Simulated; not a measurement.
# Calculated records

```
! title: Quasi-harmonic thermodynamics of GaAs (F-43m)
! method: DFT LDA, scalar-relativistic, plane waves, PAW
! program: unnamed code
! settings of one run: cutoff 550 eV, 12×12×12 k-mesh, fixed occupations, highest temperature 800 K, menu sort converge, 4×4×4 q-mesh
! cost: 7 runs, 1.8 h in all on 4 threads of Arm Neoverse V2, shared host (the runs of this entry)
! notes: The program’s warnings: phonon interpolation lacks quadrupole term and thermal expansion settings.
! settings of these figures: LDA, 550 eV, k 12×12×12, q 4×4×4
! volume expansion coefficient at 298 K: 18.68 1e-6/K
! C_P at 298 K: 23.29 J/mol-atom/K
! entropy at 298 K: 32.68 J/mol-atom/K
! isothermal bulk modulus at 298 K: 71.18 GPa
! Grüneisen parameter at 298 K: 0.7645
! volume at 298 K: 22.14 Å³/atom
! principal linear expansion coefficients at 298 K: 6.226, 6.226, 6.226 1e-6/K
CELL_PARAMETERS angstrom
0.00000 2.80157 2.80157
2.80157 0.00000 2.80157
2.80157 2.80157 0.00000
ATOMIC_POSITIONS crystal
Ga 0.00000 0.00000 0.00000
As 0.25000 0.25000 0.25000
```

[Logs are printed without paths, hosts, clocks, repeated set-up lines and the standing remarks that a program may print on its own settings, such as how far it seeks lower states.]

[Hosts, paths, dates, database ids (printed as entryN), source tags and the programs' standing remarks are cut or masked in the printed files.]

[A step with changed settings may run another functional than the one named; its input shows which.]
